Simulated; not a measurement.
## The energy per atom of LiVO3 (C2/c)

A reference phase for chemical potentials: LiVO3 (C2/c).

Method: plane-wave PAW DFT, PBEsol; relaxation of a reference phase for chemical potentials; PAW set soft_1.

## (1) Set-up

It takes space group C2/c (No. 15, monoclinic). The conventional cell has a = 10.263 Å, b = 8.327 Å, c = 5.835 Å, α = 90.00°, β = 111.59°, γ = 90.00°. Li has 6 O at 1.99 to 2.27 Å nearest. Nearest to Li lie 4 O at 1.97 to 2.17 Å. Nearest to V lie 4 O at 1.64 to 1.82 Å. Nearest to O lie 2 V at 1.80 to 1.82 Å and 1 Li at 2.17 Å. Nearest to O lie 1 V at 1.67 Å and 3 Li at 1.97 to 2.27 Å. Nearest to O lie 1 V at 1.64 Å and 1 Li at 1.99 Å. Farther neighbours and most contacts between anions are not listed.

## (2) Reference phase

Lattice and positions are set free, within the symmetry that the program keeps.

The input, pbesol/input.yaml:

```yaml
crystal:
  lattice:
    - [5.1313264, -4.163534, 0.0]
    - [5.1313264, 4.163534, 0.0]
    - [-2.1466648, 0.0, 5.425401]
  atoms:
    - { symbol: Li, position: [0.91955996, 0.08044004, 0.25] }
    - { symbol: Li, position: [0.08044004, 0.91955996, 0.75] }
    - { symbol: Li, position: [0.27686614, 0.72313386, 0.25] }
    - { symbol: Li, position: [0.72313386, 0.27686614, 0.75] }
    - { symbol: V, position: [0.81064671, 0.62030123, 0.23586167] }
    - { symbol: V, position: [0.62030123, 0.81064671, 0.73586167] }
    - { symbol: V, position: [0.18935329, 0.37969877, 0.76413833] }
    - { symbol: V, position: [0.37969877, 0.18935329, 0.26413833] }
    - { symbol: O, position: [0.32122193, 0.38439312, 0.08041432] }
    - { symbol: O, position: [0.67877807, 0.61560688, 0.91958568] }
    - { symbol: O, position: [0.38439312, 0.32122193, 0.58041432] }
    - { symbol: O, position: [0.99873034, 0.22184265, 0.66234264] }
    - { symbol: O, position: [0.00126966, 0.77815735, 0.33765736] }
    - { symbol: O, position: [0.22184265, 0.99873034, 0.16234264] }
    - { symbol: O, position: [0.92305904, 0.37265762, 0.22301634] }
    - { symbol: O, position: [0.77815735, 0.00126966, 0.83765736] }
    - { symbol: O, position: [0.37265762, 0.92305904, 0.72301634] }
    - { symbol: O, position: [0.62734238, 0.07694096, 0.27698366] }
    - { symbol: O, position: [0.07694096, 0.62734238, 0.77698366] }
    - { symbol: O, position: [0.61560688, 0.67877807, 0.41958568] }
basis:
  ecutwfc: 420
  xc_grid: 2
hamiltonian:
  xc: pbesol
  pseudopotentials: { kind: paw, paw: { folder: soft_1 }, xc_functional: pbe }
kpoints:
  mp_grid: { grid: [5, 5, 5] }
scf:
  occupations: { method: fermi_dirac, width: 0.01 }
  max_iter: 150
output:
  forces: true
  stress: true
relax:
  f_tol: 0.01
  max_steps: 60
  cell: {}
checkpoint:
  write: "../pbesol.run"
  compress: false
  write_wavefunctions: false
  write_every: 100000
```

Command:

```
$ dft run input.yaml --threads 4 --pin off --max-ram 15073MiB --backend cpu --events-out ev --progress --plain --runs-dir out
```

Numbers of over 12 decimals in the logs are rounded to 6 here.

What it wrote:

```text
[... repeated set-up lines and file paths are left out, and long positions are rounded to six places ...]
Engine: dft, aarch64-unknown-linux-gnu
Pseudopotentials: kind: paw
Pseudopotential: Li, paw, valence charge 3, recommended cutoff 420 eV (normal), soft_1/Li.paw
Pseudopotential: V, paw, valence charge 13, recommended cutoff 420 eV (normal), soft_1/V.paw
Pseudopotential: O, paw, valence charge 6, recommended cutoff 420 eV (normal), soft_1/O.paw
Functional definition: PBEsol
  exchange = pbesol_x
  correlation = pbesol_c
Crystal: 20 atoms, lattice volume = 231.821 Å³
Basis set: ecut = 420 eV, 4523 PW (Γ), exchange–correlation on 90×90×80 points (8 copies of the dense FFT grid, shifted against one another)
Bands: 88, of which v1, the nominal top of the filled ones, is band 68 counted from 1 (67 counted from 0)
Symmetry: 4 space group operations
Space group: C2/c (ITA 15), of the structure as read, at distance tolerance 6.1e-5 Å
k-points: 39 of 125
Non-local potential: Li, projectors of the file, l = 0: 3, l = 1: 2, l = 2: 1
Non-local potential: V, projectors of the file, l = 0: 3, l = 1: 2, l = 2: 3, l = 3: 1
Non-local potential: O, projectors of the file, l = 0: 2, l = 1: 2, l = 2: 1
PAW form: soft (Blöchl's): semilocal exchange-correlation on the pseudo side does not see the compensation charge
PAW frozen core: V, regenerated for the run's functional, and the local potential with it (the file was generated under x = pbe(κ = 0.804, μ = 0.219515), c = pbe(β = 0.066725))
PAW frozen core: O, regenerated for the run's functional, and the local potential with it (the file was generated under x = pbe(κ = 0.804, μ = 0.219515), c = pbe(β = 0.066725))
PAW one-centre angular grid: Li, 110 points (default); XC on 64 Gauss nodes
PAW one-centre angular grid: V, 590 points (default); XC on 64 Gauss nodes
PAW one-centre angular grid: O, 110 points (default); XC on 64 Gauss nodes
Initial density: superposition of atomic densities (chi_scale 0.1, normalization cell, long waves kept (reshape's long-wave potential 0.11 eV rms))
Initial wavefunctions: pseudopotential atomic-orbital guess
Functional: x = pbesol(κ = 0.804, μ = 0.123457), c = pbesol(β = 0.046)
SCF iter   1: F=—  HF=-19104.899749 eV  |F-HF|=—  |Δ(HF+E_count)|=         —  Δρ=1.11e-1  dr2=3.68e1  ethr=3.10e-3  ⟨swp⟩=5.0  Hψ=10461  notcnv=0  defer=3
preconditioner: auto → Resta (q_TF=auto, 2.496 Å⁻¹)  ε∞=7.4  [insulator: Δε(μ)=2.028 eV  Ē_g=9.478 eV  σ=0.010 eV  W_gap=1.00  n_scr=56 (ndim 8)  ℏωp=23.9 eV  f_vac=0.000  D(μ)=0.00/eV (n_scr^D=0)  ε∞_Penn≈7.4]
SCF iter   2: F=—  HF=-19101.393943 eV  |F-HF|=—  |Δ(HF+E_count)|=    3.51e0  Δρ=5.50e-2  dr2=9.52e0  ethr=3.10e-3  ⟨swp⟩=3.0  Hψ=6919  notcnv=0  defer=491
SCF iter   3: F=—  HF=-19100.098671 eV  |F-HF|=—  |Δ(HF+E_count)|=    1.30e0  Δρ=1.08e-2  dr2=4.38e-1  ethr=3.10e-3  ⟨swp⟩=2.0  Hψ=4634  notcnv=0  defer=491
SCF iter   4: F=—  HF=-19100.088401 eV  |F-HF|=—  |Δ(HF+E_count)|=   1.03e-2  Δρ=3.12e-3  dr2=3.11e-2  ethr=3.22e-4  ⟨swp⟩=3.1  Hψ=6790  notcnv=0  defer=492
SCF iter   5: F=—  HF=-19100.102774 eV  |F-HF|=—  |Δ(HF+E_count)|=   1.44e-2  Δρ=1.17e-3  dr2=3.50e-3  ethr=2.28e-5  ⟨swp⟩=2.0  Hψ=4632  notcnv=0  defer=492
SCF iter   6: F=—  HF=-19100.103840 eV  |F-HF|=—  |Δ(HF+E_count)|=   1.07e-3  Δρ=3.21e-4  dr2=4.73e-4  ethr=2.58e-6  ⟨swp⟩=2.0  Hψ=4713  notcnv=0  defer=492
SCF iter   7: F=—  HF=-19100.104151 eV  |F-HF|=—  |Δ(HF+E_count)|=   3.10e-4  Δρ=8.75e-5  dr2=4.21e-5  ethr=3.48e-7  ⟨swp⟩=2.0  Hψ=4452  notcnv=0  defer=492
SCF iter   8: F=—  HF=-19100.103951 eV  |F-HF|=—  |Δ(HF+E_count)|=   1.99e-4  Δρ=3.10e-5  dr2=3.08e-6  ethr=3.10e-8  ⟨swp⟩=2.0  Hψ=4401  notcnv=0  defer=492
SCF iter   9: F=—  HF=-19100.103952 eV  |F-HF|=—  |Δ(HF+E_count)|=   1.14e-6  Δρ=9.38e-6  dr2=2.19e-7  ethr=2.27e-9  ⟨swp⟩=2.0  Hψ=4968  notcnv=0  defer=492
SCF iter  10: F=-19100.103952 eV  HF=-19100.103952 eV  |F-HF|=5.03e-9  |Δ(HF+E_count)|=   1.21e-7  Δρ=2.77e-6  dr2=2.75e-8  ethr=7.35e-11  ⟨swp⟩=3.8  Hψ=9081  notcnv=0
SCF 1 converged in 10 iterations: F = -19100.103952 eV  dr2 = 2.75e-8
  greatest PAW one-centre occupation: 1.000 electrons in one spin orbital (limit 2), on the V atom at site 7 (counted from 0), in its partial waves of l = 0
relax step   1: F+E_penalty+E_count = -19100.10395247 eV  Δ(F+E_penalty+E_count) = +0.000e0 eV  max|allowed force component| = 5.198e-1 eV/Å  Δτ_max = 0.0000 Å  P = -1.824 GPa  Ω = 231.821 Å³  (10 SCF iters, dr2 threshold 1.00e-7 eV, accepted)
[... the SCF cycles and remarks between the steps are left out from here to the last step ...]
relax step   2: F+E_penalty+E_count = -19100.12853533 eV  Δ(F+E_penalty+E_count) = -2.458e-2 eV  max|allowed force component| = 2.268e-1 eV/Å  Δτ_max = 0.0125 Å  P = -0.662 GPa  Ω = 231.539 Å³  energy of the carried Pulay correction = +8.037e-4 eV  (7 SCF iters, dr2 threshold 2.00e-6 eV, accepted)
relax step   3: F+E_penalty+E_count = -19100.13425896 eV  Δ(F+E_penalty+E_count) = -5.724e-3 eV  max|allowed force component| = 2.360e-2 eV/Å  Δτ_max = 0.0050 Å  P = +0.091 GPa  Ω = 231.372 Å³  energy of the carried Pulay correction = +1.282e-3 eV  (6 SCF iters, dr2 threshold 2.00e-6 eV, accepted)
relax step   4: F+E_penalty+E_count = -19100.13410546 eV  Δ(F+E_penalty+E_count) = +1.535e-4 eV  max|allowed force component| = 1.357e-2 eV/Å  Δτ_max = 0.0033 Å  P = +0.049 GPa  Ω = 231.574 Å³  energy of the carried Pulay correction = +7.054e-4 eV  (8 SCF iters, dr2 threshold 3.48e-8 eV, accepted)
relax step   5: F+E_penalty+E_count = -19100.13395087 eV  Δ(F+E_penalty+E_count) = +1.546e-4 eV  max|allowed force component| = 3.260e-3 eV/Å  Δτ_max = 0.0055 Å  P = -0.002 GPa  Ω = 231.717 Å³  energy of the carried Pulay correction = +2.988e-4 eV  (8 SCF iters, dr2 threshold 1.15e-8 eV, accepted)
Initial wavefunctions: pseudopotential atomic-orbital guess (no wavefunctions were taken with the density)
iter 1 solved again at ethr=1.69e-7 eV; its pass at ethr=3.10e-3 eV (dr2=2.30e-4 eV) is discarded
SCF iter   1: F=—  HF=-19100.133764 eV  |F-HF|=—  |Δ(HF+E_count)|=         —  Δρ=8.63e-5  dr2=3.96e-7  ethr=1.69e-7  ⟨swp⟩=3.0  Hψ=20576  notcnv=0
SCF iter   2: F=—  HF=-19100.133659 eV  |F-HF|=—  |Δ(HF+E_count)|=   1.04e-4  Δρ=4.37e-5  dr2=1.10e-7  ethr=2.91e-10  ⟨swp⟩=2.0  Hψ=5928  notcnv=0
SCF iter   3: F=—  HF=-19100.133708 eV  |F-HF|=—  |Δ(HF+E_count)|=   4.90e-5  Δρ=6.07e-6  dr2=7.75e-8  ethr=8.05e-11  ⟨swp⟩=2.0  Hψ=5928  notcnv=0
SCF iter   4: F=—  HF=-19100.133708 eV  |F-HF|=—  |Δ(HF+E_count)|=   5.65e-8  Δρ=1.41e-6  dr2=4.72e-9  ethr=5.70e-11  ⟨swp⟩=2.7  Hψ=5035  notcnv=0
SCF iter   5: F=—  HF=-19100.133708 eV  |F-HF|=—  |Δ(HF+E_count)|=  9.09e-11  Δρ=5.44e-7  dr2=1.01e-9  ethr=3.47e-12  ⟨swp⟩=2.0  Hψ=5149  notcnv=0
SCF iter   6: F=—  HF=-19100.133708 eV  |F-HF|=—  |Δ(HF+E_count)|=  8.73e-10  Δρ=2.65e-7  dr2=3.32e-10  ethr=1.00e-12  ⟨swp⟩=1.9  Hψ=3480  notcnv=0
SCF iter   7: F=-19100.133708 eV  HF=-19100.133708 eV  |F-HF|=7.28e-12  |Δ(HF+E_count)|=  3.71e-10  Δρ=2.20e-7  dr2=9.35e-11  ethr=1.00e-12  ⟨swp⟩=3.9  Hψ=8988  notcnv=0
SCF 6 converged in 7 iterations: F = -19100.133708 eV  dr2 = 9.35e-11
relax step   6: F+E_penalty+E_count = -19100.13370842 eV  Δ(F+E_penalty+E_count) = +2.425e-4 eV  max|allowed force component| = 3.279e-3 eV/Å  Δτ_max = 0.0000 Å  P = -0.003 GPa  Ω = 231.717 Å³  stress off target by 4.00e-2 GPa  SCF on the basis re-selected at this cell (its energy is not comparable with the rows above)  (7 SCF iters)
basis re-selected at this cell: Δ(F+E_penalty+E_count) = +2.425e-4 eV, ΔP = -0.000 GPa vs the last step (what re-selecting the basis moved, of the pressure what is left beyond the Pulay correction that the steps carried, after the strain that the cell walked [...]
SCF converged after 7 iterations
Free energy (F): -19100.133708 eV
Harris-Foulkes:  -19100.133708 eV  (|F-HF|=7.28e-12)
Internal energy: -19100.133708 eV  (E = F + TS)
E sigma→0 (E₀):  -19100.133708 eV
Fermi energy:    5.347373 eV
--- Per-component energies (eV) ---
  E_band       = -1754.885833
  E_kinetic    = 3251.600341
  E_local      = -12207.725673  (includes V_loc(G=0)·N_el)
  E_nonlocal   = 876.329190
  E_hartree    = 4726.779911
  E_xc         = -1335.373701
  E_vxc        = -1707.269756  (∫ρ·V_xc dr)
  E_paw        = -6361.621495  (= ΣΔE_a)
  E_vpaw       = -1421.394355  (= ΣTr[D̂ρ^β])
  E_aug_tail   = 0.014355  (compensation charges beyond the density's cutoff)
  E_ewald      = -8051.158808
  E_core_change = 1.022172  (= ΣΔE_core)
  E_smearing   = -0.000000  (= −TS)
  E_closure    = 0.000000  (closes the sum)
  Σ components = -19100.133708   (vs F -19100.133708, Δ=0.00e0)
--- Forces (eV/Å), atoms counted from 1 ---
  atom   1  Li    -0.00000000    -0.00219853    -0.00000000
  atom   2  Li     0.00000000     0.00219853     0.00000000
  atom   3  Li     0.00000000     0.00327937     0.00000000
  atom   4  Li    -0.00000000    -0.00327937    -0.00000000
  atom   5  V      0.00324021    -0.00290710     0.00306626
  atom   6  V      0.00324021     0.00290710     0.00306626
  atom   7  V     -0.00324021     0.00290710    -0.00306626
  atom   8  V     -0.00324021    -0.00290710    -0.00306626
  atom   9  O     -0.00148317    -0.00037631     0.00071826
  atom  10  O      0.00148317     0.00037631    -0.00071826
  atom  11  O     -0.00148317     0.00037631     0.00071826
  atom  12  O     -0.00213410    -0.00238531     0.00202815
  atom  13  O      0.00213410     0.00238531    -0.00202815
  atom  14  O     -0.00213410     0.00238531     0.00202815
  atom  15  O     -0.00200983     0.00093332    -0.00236592
  atom  16  O      0.00213410    -0.00238531    -0.00202815
  atom  17  O     -0.00200983    -0.00093332    -0.00236592
  atom  18  O      0.00200983     0.00093332     0.00236592
  atom  19  O      0.00200983    -0.00093332     0.00236592
  atom  20  O      0.00148317    -0.00037631    -0.00071826
  max |Σ_I F_I| component: 8.67e-19 eV/Å
--- Stress (GPa, compression-positive) ---
       -0.031779       0.000000       0.019432
        0.000000       0.018316       0.000000
        0.019457       0.000000       0.005941
  P = ⅓ Tr σ = -0.0025 GPa (-0.025 kbar)
--- Relaxed structure (5 steps of the walk, 5 accepted, 1 SCFs on fresh bases) ---
  F+E_penalty+E_count = -19100.13370842 eV   max|allowed force component| = 3.279e-3 eV/Å   (the final SCF, on the basis selected at the relaxed cell)
  cell:  # Å, volume = 231.7165 Å³
    - [5.122027, -4.165349, 0.00269855]
    - [5.122027, 4.165349, 0.00269855]
    - [-2.139921, 8.649316743315451e-19, 5.429296]
  atoms:
    - { symbol: Li, position: [0.920228, 0.079772, 0.250000] }
    - { symbol: Li, position: [0.079772, 0.920228, 0.750000] }
    - { symbol: Li, position: [0.279352, 0.720648, 0.250000] }
    - { symbol: Li, position: [0.720648, 0.279352, 0.750000] }
    - { symbol: V, position: [0.810551, 0.620927, 0.235884] }
    - { symbol: V, position: [0.620927, 0.810551, 0.735884] }
    - { symbol: V, position: [0.189449, 0.379073, 0.764116] }
    - { symbol: V, position: [0.379073, 0.189449, 0.264116] }
    - { symbol: O, position: [0.321260, 0.382266, 0.078732] }
    - { symbol: O, position: [0.678740, 0.617734, 0.921268] }
    - { symbol: O, position: [0.382266, 0.321260, 0.578732] }
    - { symbol: O, position: [0.999012, 0.222735, 0.662187] }
    - { symbol: O, position: [0.000988, 0.777265, 0.337813] }
    - { symbol: O, position: [0.222735, 0.999012, 0.162187] }
    - { symbol: O, position: [0.921578, 0.375064, 0.222689] }
    - { symbol: O, position: [0.777265, 0.000988, 0.837813] }
    - { symbol: O, position: [0.375064, 0.921578, 0.722689] }
    - { symbol: O, position: [0.624936, 0.078422, 0.277311] }
    - { symbol: O, position: [0.078422, 0.624936, 0.777311] }
    - { symbol: O, position: [0.617734, 0.678740, 0.421268] }
```

It took 81 s on 4 threads of Arm Neoverse V2, shared host; peak memory 1.1 GiB.

The steps of the relaxation:

```csv
step,energy less that of the first step (eV),largest force component (eV/Å),pressure (GPa),volume (Å³)
1,0.0000,0.5198,-1.82,231.82
2,-0.0246,0.2268,-0.66,231.54
3,-0.0303,0.0236,0.09,231.37
4,-0.0302,0.0136,0.05,231.57
5,-0.0300,0.0033,0.00,231.72
6*,-0.0298,0.0033,0.00,231.72
```

Relaxation steps marked * repeat the geometry before them on a plane-wave basis chosen anew for their cell, so energy and pressure can jump there.

Forces are held to the 4 operations that the run works with; a distortion that breaks them can't arise in this run.

```
     cell as run  before   after  change
           a (Å)   6.608   6.602  -0.1 %
           b (Å)   6.608   6.602  -0.1 %
           c (Å)   5.835   5.836  +0.0 %
           α (°)  106.60  106.51  -0.1 %
           β (°)  106.60  106.51  -0.1 %
           γ (°)   78.11   78.24  +0.2 %
volume (Å³/atom)   11.59   11.59  -0.0 %
```

The atoms that moved most (Å, as changes of fractional coordinates times the final cell):

| atom | dx | dy | dz | length |
| --- | --- | --- | --- | --- |
| Li3 | 0.000 | -0.021 | 0.000 | 0.021 |
| Li4 | 0.000 | 0.021 | 0.000 | 0.021 |
| O18 | -0.005 | 0.016 | 0.002 | 0.017 |
| O17 | 0.005 | -0.016 | -0.002 | 0.017 |
| O19 | -0.005 | -0.016 | 0.002 | 0.017 |
| O15 | 0.005 | 0.016 | -0.002 | 0.017 |
| O10 | 0.007 | 0.009 | 0.009 | 0.015 |
| O20 | 0.007 | -0.009 | 0.009 | 0.015 |

Final coordinates:

```xyz
20
Lattice="5.1220 -4.1653 0.0027 5.1220 4.1653 0.0027 -2.1399 0.0000 5.4293" Properties=species:S:1:pos:R:3 pbc="T T T"
Li    4.5870   -3.5008    1.3600
Li    3.5171    3.5008    4.0747
Li    4.5870    1.8382    1.3600
Li    3.5171   -1.8382    4.0747
V     6.8273   -0.7899    1.2845
V     5.7573    0.7899    3.9992
V     1.2768    0.7899    4.1501
V     2.3468   -0.7899    1.4355
O     3.4350    0.2541    0.4294
O     4.6691   -0.2541    5.0053
O     2.3650   -0.2541    3.1440
O     4.8408   -3.2335    3.5985
O     3.2633    3.2335    1.8362
O     5.9108    3.2335    0.8839
O     6.1649   -2.2764    1.2125
O     2.1934   -3.2335    4.5508
O     5.0949    2.2764    3.9272
O     3.0092   -2.2764    1.5075
O     1.9392    2.2764    4.2222
O     5.7391    0.2541    2.2907
```

Numbers from this step:

| Item | Value |
| --- | --- |
| energy per atom on the program's zero | -955.0067 eV |

The relaxation ends with a largest force component of 0.0033 eV/Å and a pressure of 0.00 GPa.

## (3) Outcome

* formation energy from Li (bcc), V (bcc) and O (O2 molecule): -2.374 eV/atom
* volume per atom, start and end: 11.59 and 11.59 Å³
* cell vectors at the end, lengths: 6.602, 6.602, 5.836 Å

In words: The cell shrank by 0.0 % in volume. From the first step to the last the energy fell by 0.030 eV, across changes of basis, and the largest move was 0.021 Å (Li3 and 1 other atom alike). The energy per atom is on the program's own zero and has a meaning only in differences between runs alike.

[Logs are printed without paths, hosts, clocks, repeated set-up lines and the standing remarks that a program may print on its own settings, such as how far it seeks lower states.]

[Elemental Th, Pa, Ac and Ra were run at their measured lattice, without relaxation.]

[Hosts, paths, dates, database ids (printed as entryN), source tags and the programs' standing remarks are cut or masked in the printed files.]
